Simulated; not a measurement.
# AlN (F-43m): Sb_Al, q = +2, part 2 of 2

Wanted: the geometry of Sb_Al at charge +2 in AlN (F-43m), and the states that it brings. We take a cell of 54 host atoms with 1 Al taken out and 1 Sb put in.

Plane-wave PAW DFT, r2SCAN; relaxation and single points of a defect supercell at fixed charge in a uniform background.

So far: Starting point; Relaxation, r2SCAN.

## (3) Levels and charges at this geometry

Level of this step: plane-wave PAW DFT, r2SCAN; single point of a charged defect supercell on the structure relaxed with r2SCAN; PAW set soft_1.

The relaxed structure is kept and the sampling changed to a 2×2×2 shifted mesh. This run also reports how far each state near the gap is spread.

The sampling is now a 2×2×2 shifted mesh.

The input, qp2.point/input.yaml:

```yaml
crystal:
  checkpoint: "../qp2.relax.run"
  host: checkpoint
total_charge: 2
basis:
  ecutwfc: 500
  xc_grid: 2
hamiltonian:
  xc: r2scan
  pseudopotentials: { kind: paw, paw: { folder: soft_1 } }
kpoints:
  mp_grid: { grid: [2, 2, 2], shift: [0.5, 0.5, 0.5] }
scf:
  occupations: { method: fermi_dirac, width: 0.01 }
  max_iter: 100
output:
  forces: true
  eigenvalues: true
  charged_corrections:
    epsilon: 4.64
    static_epsilon: 8.51
    defect_position: [0.333333, 0.666667, 0.666667]
  eigenstates: { localisation: true }
  populations: true
  band_densities: [{ bands: [v1, v1] }, { bands: [c1, c1] }]
  write_density: true
  write_potential: true
  volumetric_format: npy
checkpoint:
  read: "../qp2.relax.run"
  write: "../qp2.point.run"
  compress: false
  write_wavefunctions: false
  write_every: 100000
```

Run with:

```
> dft run input.yaml --threads 4 --pin off --max-ram 7536MiB --backend cpu --events-out ev --progress --plain --runs-dir out
```

Numbers of over 12 decimals in the logs are rounded to 6 here.

The program printed:

```text
[...]
crystal.checkpoint: the structure is that of <dir>, a `relax` run, at its step 5: its result, under r2scan at a charge of 2 e; 54 atoms read, 0 with a starting moment; crystal.structure_sha256 for this input is
[...]
Crystal: 54 atoms, lattice volume = 563.102 Å³
Basis set: ecut = 500 eV, 14331 PW (Γ), exchange–correlation on 144×144×144 points (8 copies of the dense FFT grid, shifted against one another)
Bands: 167, of which v1, the nominal top of the filled ones, is band 113 counted from 1 (112 counted from 0)
Symmetry: 1 space group operations
[...]
k-points: 4 of 8 (time reversal used)
[...]
Stability of the state it starts from, as read at its close in the unpolarized treatment: not read negative (Ritz values of 1 − χ₀K, real part plus size of imaginary part, from 0.98 to 1.4, by its mixing steps under no symmetry)
[...]
SCF iter   7: F=-31040.042983 eV  HF=-31040.042983 eV  |F-HF|=7.90e-9  |Δ(HF+E_count)|=   4.62e-8  Δρ=1.74e-6  dr2=1.63e-8  dr2_τ=2.28e-9  ethr=4.42e-11  ⟨swp⟩=20.0  Hψ=5793  notcnv=0
SCF 1 converged in 7 iterations: F = -31040.042983 eV  dr2 = 1.63e-8
[...]
SCF converged after 7 iterations
Free energy (F): -31040.042983 eV
[...]
Internal energy: -31040.042983 eV  (E = F + TS)
E sigma→0 (E₀):  -31040.042983 eV
Fermi energy:    9.028992 eV
[...]
--- Forces (eV/Å), atoms counted from 1 ---
  atom   1  Al     0.03448243     0.03573237     0.03628027
  atom   2  N     -0.03477767    -0.04167267    -0.04194560
  [... 2 atoms left out ...]
  atom   5  Al     0.02681658     0.06669792     0.06743175
  [... 12 atoms left out ...]
  atom  18  N      0.13077570    -0.08578084    -0.08460630
  [... 2 atoms left out ...]
  atom  21  Al     0.05595070     0.06039798     0.02950352
  [... 1 atom left out ...]
  atom  23  Al     0.02889974     0.06224455     0.03010613
  [... 6 atoms left out ...]
  atom  30  N     -0.08213400     0.14010537    -0.08316464
  [... 2 atoms left out ...]
  atom  33  Al     0.02851777     0.02836699     0.04807964
  atom  34  N     -0.08600556    -0.08764587     0.13701886
  atom  35  Sb     0.02648211     0.02608325     0.03883672
  atom  36  N     -0.04712253    -0.04657141    -0.04580607
  [... 14 atoms left out ...]
  atom  51  Al     0.07722000     0.06234142     0.02309164
  [... 3 atoms left out ...]
  max |Σ_I F_I| component: 3.58e-2 eV/Å
--- Charged-cell corrections in eV (Makov–Payne, q = +2.000 e, ε = 4.640 of the electrons, 8.510 with the ions) ---
[...]
E_corr1          = +2.170906  (monopole, q²α_M/2εL)
  F Makov-Payne    = n/a  (the rows are of the electrons' constant alone; dft place-levels tells what screens the charge)
[...]
--- Band table (eV) ---
[...]
[... further k-points left out ...]
--- Löwdin populations: 54 sites ---
  site symbol       q [e]
     0     Al      1.8665
     1      N      6.0330
  [... 2 atoms left out ...]
     4     Al      1.8745
  [... 12 atoms left out ...]
    17      N      5.9654
  [... 2 atoms left out ...]
    20     Al      1.8746
  [... 1 atom left out ...]
    22     Al      1.8754
  [... 6 atoms left out ...]
    29      N      5.9652
  [... 2 atoms left out ...]
    32     Al      1.8742
    33      N      5.9652
    34     Sb     13.0310
    35      N      5.9612
  [... 14 atoms left out ...]
    50     Al      1.8746
  [... 3 atoms left out ...]
  spilling = 0.007556 (of n_electrons = 226.000000)
--- Band densities, each state counted as filled ---
  window                                       electrons  max residual (eV)  cut levels
  bands: [v1, v1]                               2.000000             2.0e-9           1
  bands: [c1, c1]                               2.000000             3.9e-4           0
```

Elapsed: 47 s, on 4 threads of Arm Neoverse V1, shared host; peak memory 2.6 GiB; 3 min of CPU time.

Under r2SCAN at a 2×2×2 shifted mesh the largest force component on this structure is 0.14 eV/Å, so it isn't at rest in these settings.

States next to the filling edge at the first k-point, on the run's own zero (eigenstates.tsv). The participation number counts the atoms that a state is spread over, of 54; bands count from 0.

| spin | band | energy (eV) | occupation | participation | largest share on | share |
| --- | --- | --- | --- | --- | --- | --- |
| both | 107 | 6.757 | 2.00 | 24.9 | N10 | 0.10 |
| both | 108 | 6.762 | 2.00 | 26.5 | N40 | 0.06 |
| both | 109 | 6.851 | 2.00 | 28.8 | N38 | 0.07 |
| both | 110 | 6.852 | 2.00 | 28.8 | N38 | 0.07 |
| both | 111 | 7.100 | 2.00 | 24.6 | N40 | 0.08 |
| both | 112 | 7.101 | 2.00 | 24.6 | N2 | 0.08 |
| both | 113 | 10.951 | 0.00 | 9.1 | Sb35 | 0.23 |
| both | 114 | 11.926 | 0.00 | 28.4 | Sb35 | 0.12 |
| both | 115 | 11.943 | 0.00 | 28.5 | Sb35 | 0.12 |
| both | 116 | 11.945 | 0.00 | 28.5 | Sb35 | 0.12 |
| both | 117 | 12.617 | 0.00 | 48.1 | Sb35 | 0.05 |

Under r2SCAN at the first k-point of a 2×2×2 shifted mesh, the highest filled state is spread over 25 of 54 atoms, and the lowest empty one, 3.85 eV above it, is spread over 9 of 54 atoms.

Valence electrons by atom (Löwdin), nearest atoms first, with the excess over far atoms of the same element, which can also hold differences between inequivalent host sites (the log counts sites from 0):

| atom | distance from the centre (Å) | electrons | excess |
| --- | --- | --- | --- |
| Sb35 | 0.01 | 13.031 | - |
| N34 | 1.96 | 5.965 | -0.070 |
| N18 | 1.97 | 5.965 | -0.070 |
| N30 | 1.98 | 5.965 | -0.070 |
| N36 | 1.99 | 5.961 | -0.074 |
| Al21 | 3.15 | 1.875 | 0.009 |
| Al5 | 3.15 | 1.874 | 0.009 |
| Al51 | 3.15 | 1.875 | 0.009 |

Smooth density of the highest filled band in the ac plane at fractional y = 0.667, through the centre, with atoms of Al and Sb within 0.45 Å of it.

Ten steps, logarithmic in the rise over the least value, from '0' (0.00 × 1e-2 Å⁻³) to '9' (2.87 × 1e-2 Å⁻³), each cell a mean:
```
00123332000123431111122210
22101110111111112444311101
33310000123310013577631001
35542000134432013578863101
24653100024554212479985311
12454200002455311247886421
00133201100244320113566420
00011100210012210001244420
11100000111000000111122210
44321000000000012444210012
56653100011110013566531013
67875310123321013578864213
57998531013553102479986322
35899742002565311257997521
12578752001355420124787631
01245652000123320002456530
11123331001111110001233321
34321111223210001232211112
56643101345432102455421013
67875311356764212467653113
57998531246887521358875212
36899742125898641246886421
13578752002688752113676520
01346653001356652001345420
```
Columns run along a (9.3 Å), rows up along c (9.3 Å). Atoms in or near the plane, at fractional coordinates: Al at (0.00, 0.01), Al at (0.00, 0.33), Al at (0.00, 0.66), Al at (0.33, 0.01), Al at (0.33, 0.33), Sb at (0.33, 0.67), Al at (0.67, 0.00), Al at (0.68, 0.33), Al at (0.68, 0.67).

Smooth density of the lowest empty band in the ac plane at fractional y = 0.667, through the centre, with atoms of Al and Sb within 0.45 Å of it.

Ten even steps from '0' (-0.034 Å⁻³) to '9' (0.061 Å⁻³), each cell a mean:
```
33344443333333333333333443
33344444333444433333334444
43334554433344443333334444
43444565434444443333333444
44564478645644444333333344
33586479854764344333333334
33455356554454333333333333
33334465005544333333333333
33344589416975443333333333
33344579856986544333333333
33334456654565544333333333
33333444444444444333333333
33333344346864444333333333
33333333334664333333333333
33333333333343333333333333
33333333333344433333333333
33333333333444444333333333
33333333333344444333333333
33333333333334444333333333
33333333333333343333333333
33333333333333333333333333
33333333333333333333333333
33333333333333333333333333
33333333333333333333333333
```
Columns run along a (9.3 Å), rows up along c (9.3 Å). Atoms in or near the plane, at fractional coordinates: Al at (0.00, 0.01), Al at (0.00, 0.33), Al at (0.00, 0.66), Al at (0.33, 0.01), Al at (0.33, 0.33), Sb at (0.33, 0.67), Al at (0.67, 0.00), Al at (0.68, 0.33), Al at (0.68, 0.67).

Electrostatic potential energy in the ac plane at fractional y = 0.667, through the centre, with atoms of Al and Sb within 0.45 Å of it. With pseudopotentials it is smooth inside the atoms' cores, unlike the true potential.

Values in eV, 13 rows by 16 columns, each cell a mean:
```
  2  -5   7   9   0   1  -3   2   9   3   1   3  -3   9   6  -2
  4   3   7   8   7   5   2   6  10  10   7   2   4   9  10   8
  6  -2   3   0  -7  -2   1  -1   7   4   4   5  -3   6   5   3
 -1   2   3  -8 -22 -21 -12   1   5  -4   2   0   1   5  -3   2
 11  -4   7   2 -18 -22 -21  -6   7   0   5   9  -3   8   2   3
 -2  -2   7   9   2 -11 -16  -5   7   8   3  -2  -1   8   9   3
  8   1   7   8   6   7   2   3   8   7   8   6   1   8   7   7
 -1   0   0   2  -4  -2   1  -2   5  -3  -3   0  -2   4  -1  -3
 12  -2   8   4   1  14  -1   5   8  -2  10   7   0   8   0   6
 -1  -4   6   9   2   0  -4   2   9   6  -1   0  -4   7   8   0
  7   4   8   9   8   7   3   6  10   9   9   5   4   8   8   8
  2  -2   0   3  -3   0   1  -3   6  -1  -1   3  -4   4  -1  -3
  7   0   7   3   1  12  -1   5   6  -3  10   2   3   7  -2   9
```
Columns run along a (9.3 Å; values clipped at the 3rd and 97th percentile), rows up along c (9.3 Å). Atoms in or near the plane, at fractional coordinates: Al at (0.00, 0.01), Al at (0.00, 0.33), Al at (0.00, 0.66), Al at (0.33, 0.01), Al at (0.33, 0.33), Sb at (0.33, 0.67), Al at (0.67, 0.00), Al at (0.68, 0.33), Al at (0.68, 0.67).

From the caveats of place-levels on the r2SCAN run of this state at a 2×2×2 shifted mesh, each cut to its opening words:

- charge +2: it parts from the run at its places by a charge that spreads by about 2 Å along one vector (1.3 Å or more is wide), by its potential at epsilon 4.64, taken for [...]
- charge +2: its alignment with the host at atomic sites is doubtful: the mean over the far sites moves by -0.1136 eV from their farther parts to their nearer, more than [...]

## (4) Outcome

```json
{"charge": "+2", "total moment": "none, the run has no spin polarisation", "energy gained in the first finished relaxation of this state as set up": "2.65 eV, from the randomly displaced start", "largest displacement from the ideal sites": "0.10 Å", "neighbours of Sb35": "N 1.97, N 1.97, N 1.97, N 1.98, Al 3.15, Al 3.15, Al 3.15, Al 3.15, Al 3.15, Al 3.15, Al 3.15, Al 3.15, Al 3.15, Al 3.16 Å", "move of Sb35 off its site": "0.01 Å", "highest filled state at the first k-point": "spread over 25 of 54 atoms", "lowest empty state at the first k-point": "3.85 eV above it, spread over 9 of 54 atoms"}
```

**Reading.** At charge +2 the cell relaxes by 2.65 eV from its start (a figure that depends in part on that start) in its first finished relaxation; after the last one (r2SCAN) atoms stand up to 0.10 Å from the ideal sites; at the first k-point the highest filled state is spread over 25 of 54 atoms and the lowest empty one lies 3.85 eV above it. place-levels (r2SCAN) holds charge +2 at 0 μB, and puts (+2/+1) at 2.65 eV above the valence top, with a gap of 3.92 eV. The energy fell by 2.650 eV from the randomly displaced start; against the sites as typed, N36 ends farthest off, by 0.10 Å, once the mean shift is taken out. Against a neutral run at the same places, place-levels reads the difference in charge as wide (2.03 Å where it is widest against the cell, wide from 1.31 Å); the carrier so read can be that of either run. Limits: r2SCAN makes the gap too small and tends to spread out bound carriers; spin–orbit coupling, which can matter with heavy atoms, is left out; force components of up to 0.14 eV/Å remain in a run at the final settings.

[Logs are printed without paths, hosts, clocks, repeated set-up lines and the standing remarks that a program may print on its own settings, such as how far it seeks lower states.]

[Hosts, paths, dates, database ids (printed as entryN), source tags and the programs' standing remarks are cut or masked in the printed files.]

[A defect's name tells the site on which it was built; relaxed atoms can leave that site.]

[For some hosts the program warned that the k-mesh of the response run may be too coarse for force constants and the static dielectric constant; such warnings are not shown here.]
